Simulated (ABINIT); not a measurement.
## AlN (P6_3/mmc): G0W0 in ABINIT against the wavefunction cutoff in GW

Aim: move the wavefunction cutoff in GW of a G0W0 run on AlN (P6_3/mmc) over a wide range.

Main program and level: ABINIT 10.8.3; LDA and many-body steps on it, plane waves.

## (1) The starting structure

It takes space group P6_3/mmc (No. 194, hexagonal). The conventional cell has a = 3.312 Å, b = 3.312 Å, c = 4.188 Å, α = 90.00°, β = 90.00°, γ = 120.00°. Al has 5 N at 1.91 to 2.09 Å nearest. Nearest to N lie 5 Al at 1.91 to 2.09 Å. Farther neighbours and most contacts between anions are not listed.

The cell and positions are those that the Materials Project relaxed with its own functionals (PBE, PBE+U or r2SCAN), kept fixed. This is not the form that AlN usually takes at ambient conditions.

## (2) Screening, 3×3×2 mesh, 24 bands, screening to 106.1 eV

This step: ABINIT 10.8.3; RPA screening on LDA, plane waves, norm-conserving pseudopotentials.

The RPA dielectric matrix is built and inverted for each q.

The input, run.abi:

```
acell 3*1.0 Angstrom
rprim 
  3.312115741816 -0.000000000004 0.000000000000
  -1.656057870905 2.868376372688 0.000000000000
  0.000000000000 0.000000000000 4.187563000000
ntypat 2
znucl 13 7
natom 4
typat 1 1 2 2
xred 
  0.333333333333 0.666666666667 0.750000000000
  0.666666666667 0.333333333333 0.250000000000
  0.333333333333 0.666666666667 0.250000000000
  0.666666666667 0.333333333333 0.750000000000
pp_dirpath "pseudos"
pseudos "Al.upf, N.upf"
ecut 36
ngkpt 3 3 2
nshiftk 1
shiftk 0 0 0
kptopt 1
chksymbreak 0
istwfk *1
occopt 1
irdwfk 1
optdriver 3
nband 24
ecuteps 3.9
inclvkb 2
awtr 1
symchi 1
ecutwfn 10.8
indata_prefix "in"
outdata_prefix "out"
tmpdata_prefix "tmp"
```

Run with:

```
> OMP_NUM_THREADS=1 mpirun -n 4 abinit run.abi > log
```

What it wrote:

```text
.Version 10.8.3 of ABINIT. v10.8.2 released Aug 2026.

 Symmetries : space group P6_3/m m c (#194); Bravais hP (primitive hexag.)
[... echo of the input left out ...]
== DATASET  1 ==================================================================
-   mpi_nproc: 4, omp_nthreads: 1 (-1 if OMP is not activated)

--- !DatasetInfo
iteration_state: {dtset: 1, }
dimensions: {natom: 4, nkpt: 6, mband: 24, nsppol: 1, nspinor: 1, nspden: 1, mpw: 460, }
cutoff_energies: {ecut:  10.8, pawecutdg:  -1.0, }
electrons: {nelect:   1.60000000E+01, charge:   0.00000000E+00, occopt:   1.00000000E+00, tsmear:   1.00000000E-02, }

 SCREENING: Calculation of the susceptibility and dielectric matrices

 Based on a program developped by R.W. Godby, V. Olevano, G. Onida, and L. Reining.
 Incorporated in ABINIT by V. Olevano, G.-M. Rignanese, and M. Torrent.
.Using double precision arithmetic ; gwpc =  8

[... cell and pseudopotentials left out ...]
--------------------------------------------------------------------------------

 ==== K-mesh for the wavefunctions ====
 Number of points in the irreducible wedge :     6
[... list of points left out ...]
 Together with 24 symmetry operations and time-reversal symmetry
 yields    18 points in the full Brillouin Zone.

 ==== Q-mesh for the screening function ====
 Number of points in the irreducible wedge :     6
[... list of points left out ...]
 Together with 24 symmetry operations and time-reversal symmetry
 yields    18 points in the full Brillouin Zone.

 setmesh: FFT mesh size selected  =    15x   15x   20
          total number of points  =         4500

 vcoul_init : cutoff-mode = AUXILIARY_FUNCTION
 q-points for optical limit:   1
     1)      0.000010    0.000020    0.000030

- screening: taking advantage of time-reversal symmetry
- Maximum band index for partially occupied states nbvw = 8
- Remaining bands to be divided among processors   nbcw = 16
- Number of bands treated by each node ~4

 Number of electrons calculated from density =   15.9229; Expected =   16.0000
 average of density, n =  0.059309
 r_s =    1.5907
 omega_plasma =   23.4919 [eV]

 calculating chi0 at frequencies [eV] :
  1    0.000000E+00    0.000000E+00
  2    0.000000E+00    2.349186E+01

--------------------------------------------------------------------------------
  q-point number  1        q = ( 0.000000, 0.000000, 0.000000) [r.l.u.]
--------------------------------------------------------------------------------
[... chi0 elements left out ...]
 For q-point:  0.000010 0.000020 0.000030
  dielectric constant =   5.0541
  dielectric constant without local fields =   5.4774

  Average fulfillment of the sum rule on Im[epsilon] for q-point    1 :     30.11  [%]
[... wings left out ...]
  q-point number  2        q = ( 0.333333, 0.000000, 0.000000) [r.l.u.]
--------------------------------------------------------------------------------
[... chi0 elements left out ...]
  Average fulfillment of the sum rule on Im[epsilon] for q-point    2 :     48.53  [%]

 [... 4 further q-points ...]
```

The job ended after 1.8 s (4 MPI ranks of Arm Neoverse V2, shared host; peak memory 0.07 GiB).

This step gave:

```
ε∞ with local fields, on this mesh, along the program's q direction : 5.054
the same without local fields                                       : 5.477
plasma frequency                                                    : 23.49 eV
plane waves in the screening matrix                                 : 97
```

Local fields lower ε∞ by 8 %. On a Γ-centred mesh this coarse the value itself is usually too large, while a short band sum pulls it down.

## (3) 10.8 Ha

This step: G0W0 on LDA, plane waves, norm-conserving pseudopotentials.

run.abi: that of step 2 with these lines changed.

```diff
@@ -25,8 +25,15 @@
 irdwfk 1
-optdriver 3
+optdriver 4
 nband 24
+gwcalctyp 0
+ecutsigx 10.8
+symsigma 1
+nkptgw 1
+kptgw 
+  0.0000000000 0.0000000000 0.0000000000
+bdgw 
+  6 10
 ecuteps 3.9
-inclvkb 2
-awtr 1
-symchi 1
+irdscr 1
+ppmodel 1
 ecutwfn 10.8
```

What it wrote:

```text
.Version 10.8.3 of ABINIT. v10.8.2 released Aug 2026.

 Symmetries : space group P6_3/m m c (#194); Bravais hP (primitive hexag.)
[... echo of the input left out ...]
== DATASET  1 ==================================================================
-   mpi_nproc: 4, omp_nthreads: 1 (-1 if OMP is not activated)

--- !DatasetInfo
iteration_state: {dtset: 1, }
dimensions: {natom: 4, nkpt: 6, mband: 24, nsppol: 1, nspinor: 1, nspden: 1, mpw: 460, }
cutoff_energies: {ecut:  10.8, pawecutdg:  -1.0, }
electrons: {nelect:   1.60000000E+01, charge:   0.00000000E+00, occopt:   1.00000000E+00, tsmear:   1.00000000E-02, }

 SIGMA: Calculation of the GW corrections

 Based on a program developped by R.W. Godby, V. Olevano, G. Onida, and L. Reining.
 Incorporated in ABINIT by V. Olevano, G.-M. Rignanese, and M. Torrent.
.Using double precision arithmetic ; gwpc =  8

[... cell and pseudopotentials left out ...]
--------------------------------------------------------------------------------

 ==== K-mesh for the wavefunctions ====
 Number of points in the irreducible wedge :     6
[... list of points left out ...]
 Together with 24 symmetry operations and time-reversal symmetry
 yields    18 points in the full Brillouin Zone.

 ==== Q-mesh for screening function ====
 Number of points in the irreducible wedge :     6
[... list of points left out ...]
 Together with 24 symmetry operations and time-reversal symmetry
 yields    18 points in the full Brillouin Zone.

 vcoul_init : cutoff-mode = AUXILIARY_FUNCTION
 q-points for optical limit:   1
     1)      0.000010    0.000020    0.000030
 setmesh: FFT mesh size selected  =    18x   18x   24
          total number of points  =         7776

 Number of electrons calculated from density =   15.9229; Expected =   16.0000
 average of density, n =  0.059309
 r_s =    1.5907
 omega_plasma =   23.4919 [eV]

 === KS Band Gaps ===
  >>>> For spin  1
   Minimum direct gap =   3.2978 [eV], located at k-point      :   0.0000  0.0000  0.0000
   Fundamental gap    =   3.2978 [eV], Top of valence bands at :   0.0000  0.0000  0.0000
                                       Bottom of conduction at :   0.0000  0.0000  0.0000
 SIGMA fundamental parameters:
 PLASMON POLE MODEL  1
 number of plane-waves for SigmaX                  455
 number of plane-waves for SigmaC and W             97
 number of plane-waves for wavefunctions           455
 number of bands                                    24
 number of independent spin polarizations            1
 number of spinorial components                      1
 number of k-points in IBZ                           6
 number of q-points in IBZ                           6
 number of symmetry operations                      24
 number of k-points in BZ                           18
 number of q-points in BZ                           18
 number of frequencies for dSigma/dE                 9
 frequency step for dSigma/dE [eV]                0.25
 number of omega for Sigma on real axis              0
 max omega for Sigma on real axis  [eV]           0.00
 zcut for avoiding poles [eV]                     0.10

 EPSILON^-1 parameters (SCR file):
 dimension of the eps^-1 matrix on file             97
 dimension of the eps^-1 matrix used                97
 number of plane-waves for wavefunctions           455
 number of bands                                    24
 number of q-points in IBZ                           6
 number of frequencies                               2
 number of real frequencies                          1
 number of imag frequencies                          1

 matrix elements of self-energy operator (all in [eV])

 Perturbative Calculation

--- !SelfEnergy_ee
iteration_state: {dtset: 1, }
kpoint     : [   0.000,    0.000,    0.000, ]
spin       : 1
KS_gap     :    3.298
QP_gap     :    4.384
Delta_QP_KS:    1.087
data: !SigmaeeData |
     Band     E0 <VxcDFT>   SigX SigC(E0)      Z dSigC/dE  Sig(E)    E-E0       E
        6   5.877 -16.264 -20.183   4.082   0.800  -0.250 -16.134   0.130   6.007
        7   5.877 -16.264 -20.183   4.082   0.800  -0.250 -16.134   0.130   6.007
        8   7.479 -17.020 -20.417   3.833   0.804  -0.244 -16.669   0.351   7.830
        9  10.777 -12.398  -7.474  -3.183   0.825  -0.211 -10.961   1.437  12.214
       10  11.740 -10.503  -5.287  -3.378   0.838  -0.194  -8.963   1.540  13.280

== END DATASET(S) ==============================================================
================================================================================

 -outvars: echo values of variables after computation  --------
           etotal      0.0000000000E+00
            nband          24
             nkpt           6
          spgroup         194
 [... the other variables as echoed above ...]

 Calculation completed.
```

Wall time 1.7 s (4 MPI ranks); peak memory 0.07 GiB; 6.5 s of CPU time.

Numbers from this step:

| Quantity | Value |
| --- | --- |
| G0W0 gap on the points computed | 4.384 eV |
| starting gap on the mesh | 3.298 eV |
| k of the valence top | 0, 0, 0 |
| k of the conduction bottom | 0, 0, 0 |
| Z at the valence top | 0.804 |
| Z at the conduction bottom | 0.825 |
| least direct G0W0 gap on the computed points | 4.384 eV |

## (4) Screening, 3×3×2 mesh, 24 bands, screening to 106.1 eV

This step: RPA screening on LDA, plane waves, norm-conserving pseudopotentials.

run.abi: that of step 3 with these lines changed.

```diff
@@ -25,16 +25,9 @@
 irdwfk 1
-optdriver 4
+optdriver 3
 nband 24
-gwcalctyp 0
-ecutsigx 10.8
-symsigma 1
-nkptgw 1
-kptgw 
-  0.0000000000 0.0000000000 0.0000000000
-bdgw 
-  6 10
 ecuteps 3.9
-irdscr 1
-ppmodel 1
-ecutwfn 10.8
+inclvkb 2
+awtr 1
+symchi 1
+ecutwfn 18
 indata_prefix "in"
```

What it wrote:

```text
.Version 10.8.3 of ABINIT. v10.8.2 released Aug 2026.

 Symmetries : space group P6_3/m m c (#194); Bravais hP (primitive hexag.)
[... echo of the input left out ...]
== DATASET  1 ==================================================================
-   mpi_nproc: 4, omp_nthreads: 1 (-1 if OMP is not activated)

--- !DatasetInfo
iteration_state: {dtset: 1, }
dimensions: {natom: 4, nkpt: 6, mband: 24, nsppol: 1, nspinor: 1, nspden: 1, mpw: 996, }
cutoff_energies: {ecut:  18.0, pawecutdg:  -1.0, }
electrons: {nelect:   1.60000000E+01, charge:   0.00000000E+00, occopt:   1.00000000E+00, tsmear:   1.00000000E-02, }

 SCREENING: Calculation of the susceptibility and dielectric matrices

 Based on a program developped by R.W. Godby, V. Olevano, G. Onida, and L. Reining.
 Incorporated in ABINIT by V. Olevano, G.-M. Rignanese, and M. Torrent.
.Using double precision arithmetic ; gwpc =  8

[... cell and pseudopotentials left out ...]
--------------------------------------------------------------------------------

 ==== K-mesh for the wavefunctions ====
 Number of points in the irreducible wedge :     6
[... list of points left out ...]
 Together with 24 symmetry operations and time-reversal symmetry
 yields    18 points in the full Brillouin Zone.

 ==== Q-mesh for the screening function ====
 Number of points in the irreducible wedge :     6
[... list of points left out ...]
 Together with 24 symmetry operations and time-reversal symmetry
 yields    18 points in the full Brillouin Zone.

 setmesh: FFT mesh size selected  =    15x   15x   24
          total number of points  =         5400

 vcoul_init : cutoff-mode = AUXILIARY_FUNCTION
 q-points for optical limit:   1
     1)      0.000010    0.000020    0.000030

- screening: taking advantage of time-reversal symmetry
- Maximum band index for partially occupied states nbvw = 8
- Remaining bands to be divided among processors   nbcw = 16
- Number of bands treated by each node ~4

 Number of electrons calculated from density =   15.9902; Expected =   16.0000
 average of density, n =  0.059560
 r_s =    1.5885
 omega_plasma =   23.5414 [eV]

 calculating chi0 at frequencies [eV] :
  1    0.000000E+00    0.000000E+00
  2    0.000000E+00    2.354140E+01

--------------------------------------------------------------------------------
  q-point number  1        q = ( 0.000000, 0.000000, 0.000000) [r.l.u.]
--------------------------------------------------------------------------------
[... chi0 elements left out ...]
 For q-point:  0.000010 0.000020 0.000030
  dielectric constant =   4.8735
  dielectric constant without local fields =   5.2875

  Average fulfillment of the sum rule on Im[epsilon] for q-point    1 :     30.34  [%]
[... wings left out ...]
  q-point number  2        q = ( 0.333333, 0.000000, 0.000000) [r.l.u.]
--------------------------------------------------------------------------------
[... chi0 elements left out ...]
  Average fulfillment of the sum rule on Im[epsilon] for q-point    2 :     48.80  [%]

 [... 4 further q-points ...]
```

Elapsed: 1.9 s, on 4 MPI ranks; peak memory 0.07 GiB.

Numbers from this step:

| Quantity | Value |
| --- | --- |
| ε∞ with local fields, on this mesh, along the program's q direction | 4.873 |
| the same without local fields | 5.287 |
| plasma frequency | 23.54 eV |
| plane waves in the screening matrix | 97 |

## (5) 18 Ha

The self-energy is evaluated for the states that the input lists, and the levels follow from it, in one-shot runs by the linearised quasiparticle equation.

This step: G0W0 on LDA, plane waves, norm-conserving pseudopotentials.

run.abi: that of step 4 with these lines changed.

```diff
@@ -25,8 +25,15 @@
 irdwfk 1
-optdriver 3
+optdriver 4
 nband 24
+gwcalctyp 0
+ecutsigx 18
+symsigma 1
+nkptgw 1
+kptgw 
+  0.0000000000 0.0000000000 0.0000000000
+bdgw 
+  6 10
 ecuteps 3.9
-inclvkb 2
-awtr 1
-symchi 1
+irdscr 1
+ppmodel 1
 ecutwfn 18
```

What it wrote:

```text
.Version 10.8.3 of ABINIT. v10.8.2 released Aug 2026.

 Symmetries : space group P6_3/m m c (#194); Bravais hP (primitive hexag.)
[... echo of the input left out ...]
== DATASET  1 ==================================================================
-   mpi_nproc: 4, omp_nthreads: 1 (-1 if OMP is not activated)

--- !DatasetInfo
iteration_state: {dtset: 1, }
dimensions: {natom: 4, nkpt: 6, mband: 24, nsppol: 1, nspinor: 1, nspden: 1, mpw: 996, }
cutoff_energies: {ecut:  18.0, pawecutdg:  -1.0, }
electrons: {nelect:   1.60000000E+01, charge:   0.00000000E+00, occopt:   1.00000000E+00, tsmear:   1.00000000E-02, }

 SIGMA: Calculation of the GW corrections

 Based on a program developped by R.W. Godby, V. Olevano, G. Onida, and L. Reining.
 Incorporated in ABINIT by V. Olevano, G.-M. Rignanese, and M. Torrent.
.Using double precision arithmetic ; gwpc =  8

[... cell and pseudopotentials left out ...]
--------------------------------------------------------------------------------

 ==== K-mesh for the wavefunctions ====
 Number of points in the irreducible wedge :     6
[... list of points left out ...]
 Together with 24 symmetry operations and time-reversal symmetry
 yields    18 points in the full Brillouin Zone.

 ==== Q-mesh for screening function ====
 Number of points in the irreducible wedge :     6
[... list of points left out ...]
 Together with 24 symmetry operations and time-reversal symmetry
 yields    18 points in the full Brillouin Zone.

 vcoul_init : cutoff-mode = AUXILIARY_FUNCTION
 q-points for optical limit:   1
     1)      0.000010    0.000020    0.000030
 setmesh: FFT mesh size selected  =    24x   24x   32
          total number of points  =        18432

 Number of electrons calculated from density =   15.9902; Expected =   16.0000
[...]
number of q-points in IBZ                           6
 number of symmetry operations                      24
 number of k-points in BZ                           18
 number of q-points in BZ                           18
 number of frequencies for dSigma/dE                 9
 frequency step for dSigma/dE [eV]                0.25
 number of omega for Sigma on real axis              0
 max omega for Sigma on real axis  [eV]           0.00
 zcut for avoiding poles [eV]                     0.10

 EPSILON^-1 parameters (SCR file):
 dimension of the eps^-1 matrix on file             97
 dimension of the eps^-1 matrix used                97
 number of plane-waves for wavefunctions           969
 number of bands                                    24
 number of q-points in IBZ                           6
 number of frequencies                               2
 number of real frequencies                          1
 number of imag frequencies                          1

 matrix elements of self-energy operator (all in [eV])

 Perturbative Calculation

--- !SelfEnergy_ee
iteration_state: {dtset: 1, }
kpoint     : [   0.000,    0.000,    0.000, ]
spin       : 1
KS_gap     :    3.298
QP_gap     :    4.456
Delta_QP_KS:    1.159
data: !SigmaeeData |
     Band     E0 <VxcDFT>   SigX SigC(E0)      Z dSigC/dE  Sig(E)    E-E0       E
        6   5.877 -16.526 -20.554   4.128   0.797  -0.254 -16.446   0.080   5.957
        7   5.877 -16.526 -20.554   4.128   0.797  -0.254 -16.446   0.080   5.957
        8   7.479 -17.342 -20.851   3.873   0.800  -0.250 -17.051   0.291   7.770
        9  10.777 -12.518  -7.597  -3.164   0.825  -0.212 -11.068   1.450  12.226
       10  11.740 -10.527  -5.311  -3.364   0.838  -0.193  -8.975   1.552  13.291

== END DATASET(S) ==============================================================
================================================================================

 -outvars: echo values of variables after computation  --------
           etotal      0.0000000000E+00
            nband          24
             nkpt           6
          spgroup         194
 [... the other variables as echoed above ...]

 Calculation completed.
```

The job ended after 1.7 s (4 MPI ranks; peak memory 0.07 GiB).

This step gave:

```
G0W0 gap on the points computed              : 4.456 eV
starting gap on the mesh                     : 3.298 eV
k of the valence top                         : 0, 0, 0
k of the conduction bottom                   : 0, 0, 0
Z at the valence top                         : 0.8
Z at the conduction bottom                   : 0.825
least direct G0W0 gap on the computed points : 4.456 eV
```

The gap on the mesh goes from 3.30 eV to 4.46 eV, a correction of +1.16 eV.

## (6) Screening, 3×3×2 mesh, 24 bands, screening to 106.1 eV

This step: RPA screening on LDA, plane waves, norm-conserving pseudopotentials.

run.abi: that of step 5 with these lines changed.

```diff
@@ -25,16 +25,9 @@
 irdwfk 1
-optdriver 4
+optdriver 3
 nband 24
-gwcalctyp 0
-ecutsigx 18
-symsigma 1
-nkptgw 1
-kptgw 
-  0.0000000000 0.0000000000 0.0000000000
-bdgw 
-  6 10
 ecuteps 3.9
-irdscr 1
-ppmodel 1
-ecutwfn 18
+inclvkb 2
+awtr 1
+symchi 1
+ecutwfn 27
 indata_prefix "in"
```

What it wrote:

```text
.Version 10.8.3 of ABINIT. v10.8.2 released Aug 2026.

 Symmetries : space group P6_3/m m c (#194); Bravais hP (primitive hexag.)
[... echo of the input left out ...]
== DATASET  1 ==================================================================
-   mpi_nproc: 4, omp_nthreads: 1 (-1 if OMP is not activated)

--- !DatasetInfo
iteration_state: {dtset: 1, }
dimensions: {natom: 4, nkpt: 6, mband: 24, nsppol: 1, nspinor: 1, nspden: 1, mpw: 1818, }
cutoff_energies: {ecut:  27.0, pawecutdg:  -1.0, }
[...]
--------------------------------------------------------------------------------
[... chi0 elements left out ...]
 For q-point:  0.000010 0.000020 0.000030
  dielectric constant =   4.8259
  dielectric constant without local fields =   5.2368

  Average fulfillment of the sum rule on Im[epsilon] for q-point    1 :     30.38  [%]
[... wings left out ...]
  q-point number  2        q = ( 0.333333, 0.000000, 0.000000) [r.l.u.]
--------------------------------------------------------------------------------
[... chi0 elements left out ...]
  Average fulfillment of the sum rule on Im[epsilon] for q-point    2 :     48.85  [%]

 [... 4 further q-points ...]
```

Wall time 2.2 s (4 MPI ranks); peak memory 0.1 GiB; 8.6 s of CPU time.

Numbers from this step:

- ε∞ with local fields, on this mesh, along the program's q direction: 4.826
- the same without local fields: 5.237
- plasma frequency: 23.55 eV
- plane waves in the screening matrix: 97

(Part 1 of 2 ends here.)

[Paths, hosts, dates, memory and timing lines, banners, echoed tables and standing remarks are left out of the program output.]

[Logs are printed without paths, hosts, clocks, repeated set-up lines and the standing remarks that a program may print on its own settings, such as how far it seeks lower states.]

[Runs of the session that timed out or met a known fault of the program may be left out.]

[Hosts, paths, dates, database ids (printed as entryN), source tags and the programs' standing remarks are cut or masked in the printed files.]

[G0W0 gaps are taken among the corrected bands and points alone; a level outside them can change the order at an edge.]

[Where the unnamed code stands beside ABINIT at settings called matched, ABINIT's density can come from a denser mesh and the files from another edition; pairs whose starting gaps differed by over 0.03 eV were left out, so agreement reads better than it is.]
